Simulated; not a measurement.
**Optical response of HgSe**

Aim: the dielectric function of HgSe, and the optical constants that follow from it.

Calculated with an electronic-structure code; DFT, PBE, plane-wave PAW, default files, scalar-relativistic, independent-particle optical response without local fields.

## Step 1: The structure

The structure is cubic, space group F-43m (No. 216). The conventional cell has a = 6.078 Å, b = 6.078 Å, c = 6.078 Å, α = 90.00°, β = 90.00°, γ = 90.00°. Nearest to Hg lie 4 Se at 2.63 Å. Nearest to Se lie 4 Hg at 2.63 Å. Farther neighbours and most contacts between anions are not listed.

## Step 2: Ground state and bands

First the ground state: is it a metal or has it a gap?

This step: DFT, PBE, plane-wave PAW, default files, scalar-relativistic, ground state.

input.yaml reads:

```yaml
crystal:
  lattice:
    - [0.0, 3.039, 3.039]
    - [3.039, 0.0, 3.039]
    - [3.039, 3.039, 0.0]
  atoms:
    - { symbol: Hg, position: [0.0, 0.0, 0.0] }
    - { symbol: Se, position: [0.75, 0.75, 0.75] }
kpoints:
  mp_grid: { grid: [6, 6, 6] }
  band_path:
    path:
      - [[0.0, 0.0, 0.0], [0.5, 0.0, 0.5], [0.5, 0.25, 0.75], [0.375, 0.375, 0.75], [0.0, 0.0, 0.0], [0.5, 0.5, 0.5], [0.625, 0.25, 0.625], [0.5, 0.25, 0.75], [0.5, 0.5, 0.5], [0.375, 0.375, 0.75]]
      - [[0.625, 0.25, 0.625], [0.5, 0.0, 0.5]]
    npoints: 6
scf:
  occupations: { method: fermi_dirac, width: 0.05 }
  n_extra_bands: 6
hamiltonian:
  xc: pbe
  pseudopotentials: { kind: paw }
output:
  forces: true
  stress: true
  populations: true
  write_bands: true
  write_density: true
  write_potential: true
  elf: true
  volumetric_format: npy
```

Command:

```bash
> dft run input.yaml --threads 4 --pin off --max-ram 8192MiB --backend cpu --events-out ev --progress --plain --runs-dir out
```

Numbers of over 12 decimals in the logs are rounded to 6 here.

What it wrote:

```text
scf.n_extra_bands = 6 over 18 filled bands (N_el = 36.0): the run solves 24 bands
Engine: dft, x86_64-unknown-linux-gnu
Pseudopotentials: kind: paw
Pseudopotential: Hg, paw, valence charge 20, recommended cutoff 420 eV (normal), Hg.paw
Pseudopotential: Se, paw, valence charge 16, recommended cutoff 420 eV (normal), Se.paw
Functional definition: PBE
  parameter kappa = 0.804
  parameter beta = 0.066725
  exchange = pbe_x(kappa = kappa, mu = beta*pi^2/3)
  correlation = pbe_c(beta = beta)
Crystal: 2 atoms, lattice volume = 56.133 Å³
Basis set: ecut = 420 eV, 1067 PW (Γ), exchange–correlation on 60×60×60 points (8 copies of the dense FFT grid, shifted against one another)
Bands: 24, of which v1, the nominal top of the filled ones, is band 18 counted from 1 (17 counted from 0)
Symmetry: 24 space group operations
Space group: F-43m (ITA 216), of the structure as read, at distance tolerance 3.8e-5 Å
k-points: 16 of 216 (time reversal used)
Non-local potential: Hg, projectors of the file, l = 0: 3, l = 1: 2, l = 2: 2, l = 3: 1
Non-local potential: Se, projectors of the file, l = 0: 2, l = 1: 2, l = 2: 3, l = 3: 1
PAW form: soft (Blöchl's): semilocal exchange-correlation on the pseudo side does not see the compensation charge
PAW one-centre angular grid: Hg, 590 points (default); XC on 64 Gauss nodes
PAW one-centre angular grid: Se, 590 points (default); XC on 64 Gauss nodes
Initial density: superposition of atomic densities (neutral atoms: chi_scale 0, normalization atom), corrected by the library's trained network
Initial wavefunctions: pseudopotential atomic-orbital guess
Functional: x = pbe(κ = 0.804, μ = 0.219515), c = pbe(β = 0.066725)
SCF iter   1: F=—  HF=-19282.881299 eV  |F-HF|=—  |Δ(HF+E_count)|=         —  Δρ=1.13e-3  dr2=1.21e-3  ethr=1.77e-3  ⟨swp⟩=5.9  Hψ=1727  notcnv=0
preconditioner: auto → none  [insulator: Δε(μ)=0.821 eV  Ē_g=13.018 eV  σ=0.050 eV  W_gap=0.68  n_scr=14 (ndim 8)  ℏωp=21.0 eV  f_vac=0.193  D(μ)=0.13/eV (n_scr^D=0)  ε∞_Penn≈3.6]
SCF iter   2: F=—  HF=-19282.882035 eV  |F-HF|=—  |Δ(HF+E_count)|=   7.36e-4  Δρ=4.65e-4  dr2=1.24e-4  ethr=3.37e-6  ⟨swp⟩=2.0  Hψ=664  notcnv=0  defer=7
SCF iter   3: F=—  HF=-19282.882088 eV  |F-HF|=—  |Δ(HF+E_count)|=   5.30e-5  Δρ=2.25e-4  dr2=2.72e-5  ethr=3.45e-7  ⟨swp⟩=2.6  Hψ=606  notcnv=0  defer=7
SCF iter   4: F=—  HF=-19282.882129 eV  |F-HF|=—  |Δ(HF+E_count)|=   4.03e-5  Δρ=7.07e-5  dr2=2.72e-6  ethr=7.55e-8  ⟨swp⟩=2.0  Hψ=500  notcnv=0  defer=7
iter 5 did not close the SCF: its close was put off for the readings that it lacked (scf_convergence_deferred on its scf_iter line)
SCF iter   5: F=-19282.882135 eV  HF=-19282.882135 eV  |F-HF|=1.96e-7  |Δ(HF+E_count)|=   6.51e-6  Δρ=1.21e-5  dr2=6.28e-8  ethr=7.55e-9  ⟨swp⟩=2.0  Hψ=508  notcnv=0  defer=7
SCF iter   6: F=-19282.882135 eV  HF=-19282.882135 eV  |F-HF|=1.82e-8  |Δ(HF+E_count)|=   2.21e-7  Δρ=3.58e-6  dr2=4.83e-9  ethr=1.74e-10  ⟨swp⟩=9.2  Hψ=2496  notcnv=0
SCF 1 converged in 6 iterations: F = -19282.882135 eV  dr2 = 4.83e-9
  greatest PAW one-centre occupation: 1.000 electrons in one spin orbital (limit 2), on the Hg atom at site 0 (counted from 0), in its partial waves of l = 0
NSCF: frozen V_eff on 62 k-points
SCF converged after 6 iterations
Free energy (F): -19282.882135 eV
Harris-Foulkes:  -19282.882135 eV  (|F-HF|=1.82e-8)
Internal energy: -19282.881141 eV  (E = F + TS)
E sigma→0 (E₀):  -19282.881638 eV
Entropy (-TS):   -0.000994 eV (-0.497 meV/atom)
Fermi energy:    8.940788 eV
--- Per-component energies (eV) ---
  E_band       = -869.369556
  E_kinetic    = 722.464274
  E_local      = -5776.368958  (includes V_loc(G=0)·N_el)
  E_nonlocal   = -522.623672
  E_hartree    = 2644.676097
  E_xc         = -324.615944
  E_vxc        = -360.485376  (∫ρ·V_xc dr)
  E_paw        = -11855.647014  (= ΣΔE_a)
  E_vpaw       = -221.709679  (= ΣTr[D̂ρ^β])
  E_aug_tail   = 0.000345  (compensation charges beyond the density's cutoff)
  E_ewald      = -4170.766268
  E_smearing   = -0.000994  (= −TS)
  E_closure    = 0.000000  (closes the sum)
  Σ components = -19282.882135   (vs F -19282.882135, Δ=0.00e0)
--- Forces (eV/Å), atoms counted from 1 ---
  atom   1  Hg    -0.00000000     0.00000000     0.00000000
  atom   2  Se     0.00000000    -0.00000000    -0.00000000
  max |Σ_I F_I| component: 2.78e-17 eV/Å
--- Stress (GPa, compression-positive) ---
        4.760892      -0.000000      -0.000000
       -0.000000       4.760892       0.000000
       -0.000000       0.000000       4.760892
  P = ⅓ Tr σ = 4.7609 GPa (47.609 kbar)
--- Band table (eV; the first three rows and the last of 16) ---
  k-point 0: bands = [... 14 lower, 2.4678, 7.9714, 8.9033, 8.9033, 8.9033, 14.3984, 14.3984, 14.3984, ... 2 higher]
  k-point 1: bands = [... 14 lower, 2.4653, 6.6033, 8.6358, 8.6358, 9.7305, 14.0119, 14.7507, 14.7507, ... 2 higher]
  k-point 2: bands = [... 14 lower, 2.4869, 4.7111, 8.1523, 8.1523, 10.0426, 14.9048, 15.1382, 15.1382, ... 2 higher]
  k-point 15: bands = [... 14 lower, 3.0294, 3.6530, 6.2585, 6.5039, 12.2986, 13.1256, 16.1522, 16.6324, ... 2 higher]
--- Löwdin populations: 2 sites ---
  site symbol       q [e]
     0     Hg     18.9288
     1     Se     16.8533
  spilling = 0.006052 (of n_electrons = 36.000000)
```

The job ended after 2.6 s (4 threads of Intel Xeon Platinum 8488C (Sapphire Rapids), shared host; peak memory 0.42 GiB; 4.7 s of CPU time).

In the SCF lines HF is the Harris–Foulkes energy and dr2 the Hartree energy of the density residual, in eV; the loop may stop once dr2 is under the threshold and the program's other checks hold. Hψ counts applications of the Hamiltonian.

Read-outs, printed or worked out from the files:

| Quantity | Value |
| --- | --- |
| free energy | -19282.8821 eV |
| Fermi energy | 8.941 eV |
| electrons | 36 |
| symmetry operations | 24 |
| pressure | 4.761 GPa |
| volume | 56.13 Å³ |
| gap on the path | 0 eV |

There are states at the Fermi level within the smearing, so the occupations stay smeared and the carriers get a Drude term. The cell is left with a pressure of 4.8 GPa, as it stands unrelaxed at this level.

Electronic bands along the path, in eV, zero at the Fermi level; # counts the bands kept:

| point | #5 | #6 | #7 | #8 | #9 | #10 | #11 | #12 |
| --- | --- | --- | --- | --- | --- | --- | --- | --- |
| Γ | -6.47 | -0.97 | -0.04 | -0.04 | -0.04 | 5.46 | 5.46 | 5.46 |
| halfway | -6.42 | -3.23 | -1.30 | -1.30 | 2.24 | 3.57 | 7.21 | 7.21 |
| X | -6.10 | -5.13 | -2.35 | -2.35 | 2.76 | 2.96 | 8.42 | 9.82 |
| halfway | -5.97 | -5.24 | -2.57 | -2.41 | 3.14 | 3.69 | 7.94 | 8.01 |
| W | -5.85 | -5.34 | -2.79 | -2.46 | 3.59 | 5.10 | 6.06 | 7.43 |
| halfway | -5.91 | -5.31 | -2.88 | -2.19 | 3.28 | 4.62 | 6.87 | 7.76 |
| K | -5.94 | -5.30 | -2.94 | -1.93 | 2.90 | 4.45 | 7.92 | 8.19 |
| halfway | -6.42 | -3.63 | -1.72 | -0.59 | 1.91 | 5.16 | 5.97 | 6.24 |
| Γ | -6.47 | -0.97 | -0.04 | -0.04 | -0.04 | 5.46 | 5.46 | 5.46 |
| halfway | -6.47 | -3.29 | -0.55 | -0.55 | 1.04 | 5.33 | 6.06 | 6.06 |
| L | -6.15 | -5.56 | -1.01 | -1.01 | 1.08 | 6.23 | 6.23 | 6.96 |
| halfway | -6.10 | -5.35 | -2.23 | -1.37 | 2.33 | 5.27 | 6.93 | 6.99 |
| U | -5.94 | -5.30 | -2.94 | -1.93 | 2.90 | 4.45 | 7.92 | 8.19 |
| halfway | -5.91 | -5.31 | -2.88 | -2.19 | 3.28 | 4.62 | 6.87 | 7.76 |
| W | -5.85 | -5.34 | -2.79 | -2.46 | 3.59 | 5.10 | 6.06 | 7.43 |
| halfway | -6.08 | -5.31 | -2.40 | -1.54 | 2.63 | 5.25 | 6.28 | 7.75 |
| L | -6.15 | -5.56 | -1.01 | -1.01 | 1.08 | 6.23 | 6.23 | 6.96 |
| halfway | -6.10 | -5.35 | -2.23 | -1.37 | 2.33 | 5.27 | 6.93 | 6.99 |
| K | -5.94 | -5.30 | -2.94 | -1.93 | 2.90 | 4.45 | 7.92 | 8.19 |
| jump to U | -5.94 | -5.30 | -2.94 | -1.93 | 2.90 | 4.45 | 7.92 | 8.19 |
| halfway | -6.03 | -5.19 | -2.60 | -2.23 | 2.84 | 3.43 | 8.18 | 9.16 |
| X | -6.10 | -5.13 | -2.35 | -2.35 | 2.76 | 2.96 | 8.42 | 9.82 |

Valence density in the ac plane of a cell with a along [110], b along [-110] and c along [001] of the cube at fractional y = 0.000, with atoms of Hg and Se within 0.2 Å of it. It is the smooth field of the valence electrons, not physical close to the nuclei.

Ten steps, logarithmic in the rise over the least value, from '0' (0 e/Å³) to '9' (32 e/Å³), each cell a mean:
```
864100001257864100001257
542100000135542100000135
221000000012221000000012
000000000000000000000000
000000000000000000000000
000000000000000000000000
000000000000000000000000
000000000000000000000000
000001110000000001110000
000112221000000112221000
000136642100000136642100
001259973100001259973100
111248963111111248963111
432224432123432224432123
753111211246753111211246
874110001368874110001368
```

Electrostatic potential energy in the ac plane of a cell with a along [110], b along [-110] and c along [001] of the cube at fractional y = 0.000, with atoms of Hg and Se within 0.2 Å of it. With pseudopotentials it is smooth inside the atoms' cores, unlike the true potential.

Ten even steps from '0' (-36 eV) to '9' (13 eV), each cell a mean:
```
004899999610004899999610
136999999841136999999841
678999999987678999999987
999999999999999999999999
999999999999999999999999
999999999999999999999999
999999999999999999999999
999999999999999999999999
999999899999999999899999
999976568999999976568999
999855656999999855656999
999657765899999657765899
888757765898888757765898
458865557874458865557874
015887788720015887788720
003899998600003899998600
```

## Step 3: Spectrum

The spectrum is a sum over vertical transitions between filled and empty bands at the fixed density, so many empty bands are needed.

This step: DFT, PBE, plane-wave PAW, default files, scalar-relativistic, independent-particle optical response without local fields.

input.yaml, the sections that differ from step 2:

```yaml
kpoints:
  mp_grid: { grid: [8, 8, 8] }
scf:
  occupations: { method: fermi_dirac, width: 0.05 }
output:
  optics:
    e_range: [0, 22]
    de: 0.05
    sigma: 0.15
    drude_damping: 0.1
    nscf_kmesh: { grid: [14, 14, 14] }
    bands: { spectra_wanted_up_to: 22 }
# crystal, hamiltonian: as in step 2
```

What it wrote:

```text
[...]
Crystal: 2 atoms, lattice volume = 56.133 Å³
Basis set: ecut = 420 eV, 1067 PW (Γ)
Bands: 22, of which v1, the nominal top of the filled ones, is band 18 counted from 1 (17 counted from 0)
[... 1 set-up line as in the run before ...]
[...]
k-points: 29 of 512 (time reversal used)
[...]
SCF iter   1: F=—  HF=-19282.887782 eV  |F-HF|=—  |Δ(HF+E_count)|=         —  Δρ=1.24e-3  dr2=1.52e-3  ethr=1.77e-3  ⟨swp⟩=6.0  Hψ=2776  notcnv=0
[...]
SCF iter   8: F=-19282.888618 eV  HF=-19282.888618 eV  |F-HF|=0.00e0  |Δ(HF+E_count)|=  1.49e-10  Δρ=1.06e-7  dr2=3.67e-12  ethr=1.00e-12  ⟨swp⟩=3.2  Hψ=1699  notcnv=0
SCF 1 converged in 8 iterations: F = -19282.888618 eV  dr2 = 3.67e-12
[...]
NSCF: frozen V_eff on 104 k-points
output.optics: what the bands over the 52 summed would add to eps1, eps2 and the energy-loss function is held between a lower and an upper bound (5 Lanczos steps). eps1, eps2 and their loss function (loss_summed_bands) are given on every row as the summed bands alone make them. Along an axis, on a row where the two bounds hold the loss function to about 1 % of the greater of itself and 0.5 % of |1/eps|, its cell (loss_completed) is given, with the completed eps1 and eps2 that it is formed of (a cell that is left empty reads nan in the table and null in the record). The two bounds hold it so along every axis on all 440 rows up to 22.000 eV. [rest of the remark cut]
SCF converged after 8 iterations
Free energy (F): -19282.888618 eV
[...]
Internal energy: -19282.888016 eV  (E = F + TS)
E sigma→0 (E₀):  -19282.888317 eV
Entropy (-TS):   -0.000601 eV (-0.301 meV/atom)
Fermi energy:    8.954988 eV
[...]
--- Band table (eV; the first three rows and the last of 29) ---
  k-point 0: bands = [... 14 lower, 2.4679, 7.9698, 8.8999, 8.8999, 8.8999, 14.3974, 14.3974, 14.3974]
  k-point 1: bands = [... 14 lower, 2.4655, 7.0544, 8.7405, 8.7405, 9.5189, 14.0577, 14.6145, 14.6145]
  k-point 2: bands = [... 14 lower, 2.4709, 5.6480, 8.3844, 8.3844, 9.9766, 14.2648, 15.0017, 15.0017]
  k-point 28: bands = [... 14 lower, 3.0890, 3.5974, 6.1498, 6.4751, 12.5291, 14.0355, 14.9956, 16.3687]
```

Elapsed: 42 s, on 4 threads; peak memory 1.6 GiB; 2.7 min of CPU time.

This step gave:

```
main peak of the optical conductivity above 1 eV, first axis : 6.694 eV
Drude plasma energy, first axis                              : 0.3641 eV
bands summed                                                 : 52
spectra valid up to                                          : 35.10 eV
program's estimate of the k-sum error in Im epsilon          : 0.02 %
electrons in the f-sum                                       : 19.92
```

The Im ε, any direction has structure finer than the step of the table below, so its rows give means over 0.5 eV, whole bins alone (the curve runs from 0.3 to 22 eV). Peaks (eV: height): 2.20: 10.8, 5.10: 10.9, 6.70: 9.60.

The Im ε, any direction by photon energy; means over each step:

| photon energy (eV) | Im ε, any direction |
| --- | --- |
| 1.0 | 5.39 |
| 1.5 | 6.12 |
| 2.0 | 9.16 |
| 2.5 | 9.00 |
| 3.0 | 6.66 |
| 3.5 | 5.48 |
| 4.0 | 5.05 |
| 4.5 | 5.41 |
| 5.0 | 9.36 |
| 5.5 | 7.45 |
| 6.0 | 5.26 |
| 6.5 | 7.34 |
| 7.0 | 7.12 |
| 7.5 | 5.73 |
| 8.0 | 4.11 |
| 8.5 | 3.04 |
| 9.0 | 2.75 |
| 9.5 | 2.51 |
| 10.0 | 2.04 |
| 10.5 | 1.49 |
| 11.0 | 1.42 |
| 11.5 | 1.21 |
| 12.0 | 1.19 |
| 12.5 | 1.37 |
| 13.0 | 1.29 |
| 13.5 | 1.00 |
| 14.0 | 0.821 |
| 14.5 | 0.746 |
| 15.0 | 0.676 |
| 15.5 | 0.771 |
| 16.0 | 0.750 |
| 16.5 | 0.602 |
| 17.0 | 0.460 |
| 17.5 | 0.585 |
| 18.0 | 0.855 |
| 18.5 | 0.998 |
| 19.0 | 0.929 |
| 19.5 | 0.769 |
| 20.0 | 0.608 |
| 20.5 | 0.566 |
| 21.0 | 0.602 |
| 21.5 | 0.586 |

Table of Re ε, any direction by photon energy:

| photon energy (eV) | Re ε, any direction |
| --- | --- |
| 0.5 | 12.9 |
| 1.0 | 11.5 |
| 1.5 | 11.1 |
| 2.0 | 10.7 |
| 2.5 | 4.85 |
| 3.0 | 3.95 |
| 3.5 | 4.09 |
| 4.0 | 4.62 |
| 4.5 | 5.57 |
| 5.0 | 5.82 |
| 5.5 | 0.170 |
| 6.0 | 1.37 |
| 6.5 | 3.97 |
| 7.0 | -1.10 |
| 7.5 | -1.76 |
| 8.0 | -2.27 |
| 8.5 | -1.34 |
| 9.0 | -1.21 |
| 9.5 | -0.820 |
| 10.0 | -1.15 |
| 10.5 | -0.784 |
| 11.0 | -0.510 |
| 11.5 | -0.160 |
| 12.0 | -0.121 |
| 12.5 | 0.230 |
| 13.0 | -0.165 |
| 13.5 | -0.190 |
| 14.0 | 0.0567 |
| 14.5 | 0.192 |
| 15.0 | 0.315 |
| 15.5 | 0.483 |
| 16.0 | 0.331 |
| 16.5 | 0.385 |
| 17.0 | 0.602 |
| 17.5 | 0.867 |
| 18.0 | 0.906 |
| 18.5 | 0.681 |
| 19.0 | 0.460 |
| 19.5 | 0.454 |
| 20.0 | 0.441 |
| 20.5 | 0.608 |
| 21.0 | 0.634 |
| 21.5 | 0.574 |
| 22.0 | 0.593 |

The loss function −Im 1/ε at q → 0, any direction has structure finer than the step of the table below, so its rows give means over 0.5 eV, whole bins alone (the curve runs from 0.3 to 22 eV). Peaks (eV: height): 12.15: 0.901, 14.40: 1.28, 16.60: 1.18, 19.90: 1.10.

The loss function −Im 1/ε at q → 0, any direction by energy loss; means over each step:

energy loss (eV), loss function −Im 1/ε at q → 0, any direction and a bar:
```
      1.0       0.03 
      1.5       0.04 
      2.0       0.05 
      2.5       0.09 #
      3.0       0.11 ##
      3.5       0.12 ##
      4.0       0.11 ##
      4.5       0.09 #
      5.0       0.08 #
      5.5       0.14 ###
      6.0       0.17 ###
      6.5       0.12 ##
      7.0       0.14 ###
      7.5       0.16 ###
      8.0       0.19 ####
      8.5       0.27 ######
      9.0       0.31 #######
      9.5       0.35 ########
     10.0       0.38 ########
     10.5       0.54 ############
     11.0       0.63 ###############
     11.5       0.80 ###################
     12.0       0.84 ####################
     12.5       0.72 #################
     13.0       0.77 ##################
     13.5       0.99 #######################
     14.0       1.21 #############################
     14.5       1.26 ##############################
     15.0       1.20 #############################
     15.5       0.95 ######################
     16.0       1.10 ##########################
     16.5       1.15 ###########################
     17.0       0.82 ###################
     17.5       0.54 ############
     18.0       0.56 #############
     18.5       0.67 ################
     19.0       0.86 ####################
     19.5       0.98 #######################
     20.0       1.05 #########################
     20.5       0.85 ####################
     21.0       0.81 ###################
     21.5       0.88 #####################
```

Values under 1 per cm are given as 1. Absorption coefficient, any direction against photon energy:

| photon energy (eV) | absorption coefficient, any direction (1/cm) |
| --- | --- |
| 1.00 | 77933 |
| 2.00 | 2.7e5 |
| 3.00 | 4.2e5 |
| 4.00 | 4.3e5 |
| 5.00 | 8.8e5 |
| 6.00 | 8.6e5 |
| 7.00 | 1.4e6 |
| 8.00 | 1.5e6 |
| 9.00 | 1.3e6 |
| 10.00 | 1.3e6 |
| 11.00 | 1.1e6 |
| 12.00 | 9.8e5 |
| 13.00 | 1.1e6 |
| 14.00 | 8.8e5 |
| 15.00 | 7.0e5 |
| 16.00 | 7.9e5 |
| 17.00 | 4.6e5 |
| 18.00 | 7.7e5 |
| 19.00 | 1.0e6 |
| 20.00 | 7.9e5 |
| 21.00 | 7.4e5 |
| 22.00 | 6.2e5 |

Refractive index n and extinction k against photon energy:

| photon energy (eV) | n | k |
| --- | --- | --- |
| 1 | 3.47 | 0.769 |
| 2 | 3.53 | 1.31 |
| 3 | 2.41 | 1.37 |
| 4 | 2.39 | 1.05 |
| 5 | 2.98 | 1.74 |
| 6 | 1.83 | 1.41 |
| 7 | 1.67 | 1.97 |
| 8 | 1.10 | 1.87 |
| 9 | 0.949 | 1.45 |
| 10 | 0.769 | 1.32 |
| 11 | 0.725 | 1.02 |
| 12 | 0.722 | 0.802 |
| 13 | 0.747 | 0.850 |
| 14 | 0.666 | 0.622 |
| 15 | 0.725 | 0.459 |
| 16 | 0.756 | 0.490 |
| 17 | 0.821 | 0.268 |
| 18 | 1.04 | 0.420 |
| 19 | 0.868 | 0.542 |
| 20 | 0.769 | 0.388 |
| 21 | 0.868 | 0.346 |
| 22 | 0.818 | 0.278 |

At chosen wavelengths:

| wavelength (nm) | n | k | R (%) | 1/α |
| --- | --- | --- | --- | --- |
| 1064 | 3.45 | 0.796 | 32.4 | 106 nm |
| 633 | 3.53 | 1.239 | 36.0 | 41 nm |
| 450 | 2.53 | 1.494 | 31.1 | 24 nm |
| 405 | 2.39 | 1.341 | 28.1 | 24 nm |
| 365 | 2.34 | 1.203 | 25.7 | 24 nm |
| 308 | 2.40 | 1.046 | 24.1 | 23 nm |
| 193 | 2.32 | 1.304 | 27.1 | 12 nm |

A polished face would reflect 36 % of daylight and look faintly yellow-green (CIE x = 0.325, y = 0.348 under D65).

## Step 4: Outcome

```yaml
gap_on_the_path: 0 eV
main_peak_of_the_optical_conductivity_above_1_ev_first_axis: 6.69 eV
drude_plasma_energy_first_axis: 0.364 eV
```

At this level (PBE, independent particles) HgSe is a semimetal or has a tiny gap, with few carriers whose number hangs on mesh and smearing, and a Drude plasma energy of 0.4 eV; it reflects 37 % at 550 nm. Along x the bare Drude plasma energy is 0.4 eV; Re ε first rises through zero at 12.12 eV, higher, since interband strength adds to the carriers'. A polished face would reflect 36 % of daylight and look faintly yellow-green (CIE x = 0.325, y = 0.348 under D65). In the base run ε includes the program's bounded estimate of what the bands above those summed add. The carriers' damping of 0.1 eV is typed, not computed; at 0.8 eV the carriers give 0 % of Im ε along the first axis; the rest comes from the sum over bands, which at low energy also holds close bands and the noise of the mesh. Spin-orbit coupling is left out although heavy atoms are present. Bands touch or overlap by little at this level, so the carriers are few and their weight hangs on smearing, mesh and functional. The Fermi-Dirac width of 0.05 eV acts as an electron temperature of 580 K in the carriers' term.

[Logs are printed without paths, hosts, clocks, repeated set-up lines and the standing remarks that a program may print on its own settings, such as how far it seeks lower states.]

[Hosts, paths, dates, database ids (printed as entryN), source tags and the programs' standing remarks are cut or masked in the printed files.]
